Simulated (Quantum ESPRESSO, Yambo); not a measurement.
An input for Yambo 5.3.0 (BaZrO3 (Pm-3m)):

```
HF_and_locXC
gw0
dyson
cohsex
em1s
rim_cut
RandQpts= 1000000
RandGvec= 1 RL
EXXRLvcs= 72 Ry
VXCRLvcs= 288 Ry
Chimod= "HARTREE"
% BndsRnXs
 1 | 145 |
%
NGsBlkXs= 10 Ry
% LongDrXs
 1 | 1 | 1 |
%
% GbndRnge
 1 | 145 |
%
DysSolver= "n"
ExtendOut
% QPkrange
 10 | 10 | 19 | 22 |
 1 | 1 | 19 | 22 |
%
```

```sh
OMP_NUM_THREADS=1 mpirun -n 4 yambo -F gw4.in -J gw4 -C gw4 > gw4.log
```

The stored states that it reads are on a 4×4×4 mesh. Symmetry: Pm-3m, No. 221, cubic system. Conventional cell: a = 4.191 Å, b = 4.191 Å, c = 4.191 Å, α = 90.00°, β = 90.00°, γ = 90.00°. Nearest to Ba lie 12 O at 2.96 Å. Nearest to Zr lie 6 O at 2.10 Å. Nearest to O lie 2 Zr at 2.10 Å and 4 Ba at 2.96 Å. Farther neighbours and most contacts between anions are not listed.

Question: Estimate wall time and host memory on 4 MPI ranks of Arm Neoverse V2, shared host.

It took 1.8 min; on shared hardware allow 54 s to 3.6 min. Peak host memory was 1.7 GiB.

The screening grows as filled bands × empty bands × pairs of k points, times the square of the screening basis for the matrix.

[Paths, hosts, dates, memory and timing lines, banners, echoed tables and standing remarks are left out of the program output.]

[Logs are printed without paths, hosts, clocks, repeated set-up lines and the standing remarks that a program may print on its own settings, such as how far it seeks lower states.]

[Runs of the session that timed out or met a known fault of the program may be left out.]

[Hosts, paths, dates, database ids (printed as entryN), source tags and the programs' standing remarks are cut or masked in the printed files.]

[This study's Quantum ESPRESSO runs used version 7.5.]
